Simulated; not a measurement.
Rows from a G0W0 calculation on TiS3 (P2_1/m) (G0W0 on LDA, plane waves, PAW; 4×6×2 mesh, 176 empty bands, screening to 66 eV), in eV. Spin-orbit coupling is left out.

The database entry behind the starting cell differs from later determinations by our own check (axes up to 0.6 % short), so it need not match the best structure at ambient conditions.

```csv
row,Σx,Σc,Vxc,Z
A,-18.41,1.09,-17.76,0.71
B,-11.47,-5.38,-18.02,0.70
C,-18.30,1.07,-17.66,0.71
D,-11.33,-5.47,-18.01,0.70
E,-12.04,-5.98,-19.31,0.68
F,-12.25,-5.94,-19.44,0.68
```

Q: Which rows are filled states and which are empty ones, and how can one tell?

Filled: A and C. Empty: B, D, E and F. The sign of Σc tells: for a filled state bare exchange, which holds its interaction with itself, lies below Vxc (Σx − Vxc is -0.6 eV or lower here) and screening gives part back as a positive Σc. For an empty state Σx lies above Vxc (+6.5 eV or more) and the Coulomb hole leaves Σc negative.

Measured cost: 26 s on 1 × NVIDIA H100 80GB HBM3 (shared by up to 6 runs) with 3 threads of AMD EPYC 7R13 (Zen 3), shared host (G0W0, LDA, TiS3, 8 atoms, k-mesh 4×6×2, cutoff 420 eV, 176 empty bands, screening cutoff 66 eV, contour deformation).

[Paths, hosts, dates, memory and timing lines, banners, echoed tables and standing remarks are left out of the program output.]

[Logs are printed without paths, hosts, clocks, repeated set-up lines and the standing remarks that a program may print on its own settings, such as how far it seeks lower states.]

[Runs of the session that timed out or met a known fault of the program may be left out.]

[Cells called generated may have been cut or substituted from an entry of the Crystallography Open Database or the Materials Project.]

[Hosts, paths, dates, database ids (printed as entryN), source tags and the programs' standing remarks are cut or masked in the printed files.]
